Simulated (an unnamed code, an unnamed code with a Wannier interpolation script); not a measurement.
# Settings in Wannier-interpolated G0W0: TiO2 (Anatase)

Wanted: errors and cost of interpolated bands of TiO2 (Anatase) under coarser or faulty settings.

Method: maximally localised Wannier functions, PBE, plane waves, PAW, in the unnamed code.

Report form: the programs' logs are mostly left out.

## (1) Starting point

It takes space group I4_1/amd (No. 141, tetragonal). The conventional cell has a = 3.784 Å, b = 3.784 Å, c = 9.515 Å, α = 90.00°, β = 90.00°, γ = 90.00°. Nearest to Ti lie 6 O at 1.93 to 1.98 Å. Nearest to O lie 3 Ti at 1.93 to 1.98 Å. Farther neighbours and most contacts between anions are not listed.

As a file:

```cif
data_structure
_symmetry_space_group_name_H-M 'P 1'
_symmetry_Int_Tables_number 1
_cell_length_a 5.4582
_cell_length_b 5.4582
_cell_length_c 5.4582
_cell_angle_alpha 139.435
_cell_angle_beta 139.435
_cell_angle_gamma 58.713
_cell_volume 68.13
loop_
_atom_site_label
_atom_site_type_symbol
_atom_site_fract_x
_atom_site_fract_y
_atom_site_fract_z
_atom_site_occupancy
Ti1 Ti 0.00000 0.00000 0.00000 1
Ti2 Ti 0.75000 0.25000 0.50000 1
O3 O 0.20810 0.20810 0.00000 1
O4 O 0.95810 0.45810 0.50000 1
O5 O 0.54190 0.04190 0.50000 1
O6 O 0.79190 0.79190 0.00000 1
```

The cell and positions come from the Crystallography Open Database and are kept as given unless a step says otherwise. The default PAW set here is soft_2. Its files were made with PBE.

## (2) Wannier model on 6×6×6

Localised functions give a small Hamiltonian that interpolates between mesh points at no cost.

input.yaml

```yaml
crystal:
  lattice:
    - [-1.8921, 1.8921, 4.7573]
    - [1.8921, -1.8921, 4.7573]
    - [1.8921, 1.8921, -4.7573]
  atoms:
    - { symbol: Ti, position: [0.0, 0.0, 0.0] }
    - { symbol: Ti, position: [0.75, 0.25, 0.5] }
    - { symbol: O, position: [0.2081, 0.2081, 0.0] }
    - { symbol: O, position: [0.9581, 0.4581, 0.5] }
    - { symbol: O, position: [0.5419, 0.0419, 0.5] }
    - { symbol: O, position: [0.7919, 0.7919, 0.0] }
kpoints:
  mp_grid: { grid: [6, 6, 6] }
hamiltonian:
  xc: pbe
scf:
  occupations: { method: fixed }
  n_extra_bands: 36
output:
  wannier:
    kmesh: [6, 6, 6]
    projections: [{ species: O, l: p, shell: 2 }, { species: Ti, l: d, shell: 3 }]
    minimise: true
    write_hr: true
    seedname: w
    conv_tol: 1.0e-07
    max_iter: 4000
    disentanglement:
      window: [2.46, 15.89]
      frozen_window: [2.46, 12.46]
      conv_tol: 1.0e-08
```

Run with:

```sh
> dft run input.yaml --threads 3 --pin off --max-ram 64512MiB --backend cuda --events-out ev --progress --plain --runs-dir out --devices 1 --max-vram 24GiB  # rebuilt from the run's record
```

It took 12 s on 1 × NVIDIA H100 80GB HBM3 (shared by 3 runs) with 3 threads of AMD EPYC 7R13 (Zen 3), shared host; peak memory 1.1 GiB.

This step gave:

```yaml
gauge_invariant_spread: 15.57 Å²
diagonal_spread: 0.003270 Å²
off_diagonal_spread: 0.3130 Å²
total_spread: 15.89 Å²
least_projectability: 0.5579
localisation_steps: 33
disentanglement_steps: 31
r_m_s_interpolation_error: 1.87e-4 eV
r_m_s_error_near_the_gap: 2.03e-4 eV
```

Near the gap the model misses directly solved bands by 0.2 meV r.m.s. and by 2 meV at most in the window tested. This tests the starting bands, not the corrections carried with them.

## (3) A faulty Wannier input

input.yaml, as its differences from that of step 2:

```diff
@@ -29,4 +29,4 @@
     disentanglement:
-      window: [2.46, 15.89]
-      frozen_window: [2.46, 12.46]
+      window: [-4.88, 8.55]
+      frozen_window: [-4.88, 5.12]
       conv_tol: 1.0e-08
```

It took 10 s on 1 × NVIDIA H100 80GB HBM3 (shared by 3 runs) with 3 threads; peak memory 1 GiB.

The self-consistent loop converged; the step after it was not made. The program's words: output.wannier: at mesh point 0 (counted from 0) output.wannier.disentanglement.window holds 12 states for 22 functions, beside 0 of inner shells that are left out. Raise the window's top, and output.wannier.disentanglement.top_band where it is typed. No Wannier file is written

The fault put into this input: windows typed from the Fermi level.

## (4) G0W0: 6×6×6 mesh, 284 empty bands, screening to 150 eV

G0W0 replaces the xc potential by the self-energy, built once from these orbitals. Only a window of levels is corrected, while the sums run over the empty bands that the input names.

This step: G0W0 on PBE, plane waves, PAW.

input.yaml, the sections that differ from step 3:

```yaml
scf:
  occupations: { method: fixed }
gw:
  n_empty_bands: 284
  ecut_chi: 150.0
  qp_bands: [v12, c8]
  screening: { model: contour_deformation }
# crystal, kpoints, hamiltonian: as in step 3
# output: removed
```

The job ended after 92 s (1 × NVIDIA H100 80GB HBM3 (shared by 3 runs) with 3 threads; peak memory 1.7 GiB; 2.9 min of CPU time).

The G0W0 gap on the mesh is 3.621 eV.

## (5) G0W0: 3×3×3 mesh, 284 empty bands, screening to 150 eV

input.yaml, as its differences from that of step 4:

```diff
@@ -13,3 +13,3 @@
 kpoints:
-  mp_grid: { grid: [6, 6, 6] }
+  mp_grid: { grid: [3, 3, 3] }
 hamiltonian:
```

It took 6.7 s on 1 × NVIDIA H100 80GB HBM3 (shared by 3 runs) with 3 threads; peak memory 1.1 GiB; 8.3 s of CPU time.

The G0W0 gap on the mesh is 3.708 eV.

## (6) G0W0: 6×6×6 mesh, 132 empty bands, screening to 90 eV, plasmon pole

input.yaml, as its differences from that of step 5:

```diff
@@ -13,3 +13,3 @@
 kpoints:
-  mp_grid: { grid: [3, 3, 3] }
+  mp_grid: { grid: [6, 6, 6] }
 hamiltonian:
@@ -19,5 +19,5 @@
 gw:
-  n_empty_bands: 284
-  ecut_chi: 150.0
+  n_empty_bands: 132
+  ecut_chi: 90
   qp_bands: [v12, c8]
-  screening: { model: contour_deformation }
+  screening: { model: godby_needs }
```

Run time: 3.4 min. Hardware: 1 × NVIDIA H100 80GB HBM3 (shared by 3 runs) with 3 threads; peak memory 1.9 GiB.

The G0W0 gap on the mesh is 3.646 eV.

## (7) Interpolated results

Times are wall times on 1 × NVIDIA H100 80GB HBM3 (shared by 3 runs) with 3 threads of AMD EPYC 7R13 (Zen 3), shared host, good to a factor of about two.

| GW mesh | empty bands | cutoff (eV) | frequency | gap on mesh (eV) | gap over zone (eV) | direct gap (eV) | valence width (eV) | GW time |
| --- | --- | --- | --- | --- | --- | --- | --- | --- |
| 6×6×6 | 284 | 150 | contour deformation | 3.621 | 3.571 | 3.936 | 4.806 | 92 s |
| 3×3×3 | 284 | 150 | contour deformation | 3.708 | 3.584 | 3.955 | 4.794 | 6.7 s |
| 6×6×6 | 132 | 90 | plasmon pole | 3.646 | 3.595 | 3.967 | 5.228 | 3.4 min |

## (8) What came out

```yaml
6x6x6_mesh_284_empty_bands_screening_to_150_ev: 3.57 eV
3x3x3_mesh_284_empty_bands_screening_to_150_ev: 3.58 eV
6x6x6_mesh_132_empty_bands_screening_to_90_ev_plasmon_pole: 3.59 eV
```

What this shows: The largest change, +0.02 eV in the gap over the zone, comes with 6×6×6 mesh, 132 empty bands, screening to 90 eV, plasmon pole. The first run is a reference, not a converged one, and where a row moves several settings no single cause can be named. Rows on another GW mesh add that mesh's corrections to the bands of the one model. With 3×3×3 mesh, 284 empty bands, screening to 150 eV the gap over the zone moves by +0.01 eV and that on the mesh by +0.09 eV. With 6×6×6 mesh, 132 empty bands, screening to 90 eV, plasmon pole the gap over the zone moves by +0.02 eV and that on the mesh by +0.03 eV. Gaps over the zone and on the mesh differ where an edge lies off the mesh, or where a GW run starts from another density: the starting gap over the zone is 2.119 eV, on the GW meshes it is 2.167 eV and 2.239 eV.

[Paths, hosts, dates, memory and timing lines, banners, echoed tables and standing remarks are left out of the program output.]

[Logs are printed without paths, hosts, clocks, repeated set-up lines and the standing remarks that a program may print on its own settings, such as how far it seeks lower states.]

[Runs of the session that timed out or met a known fault of the program may be left out.]

[Hosts, paths, dates, database ids (printed as entryN), source tags and the programs' standing remarks are cut or masked in the printed files.]
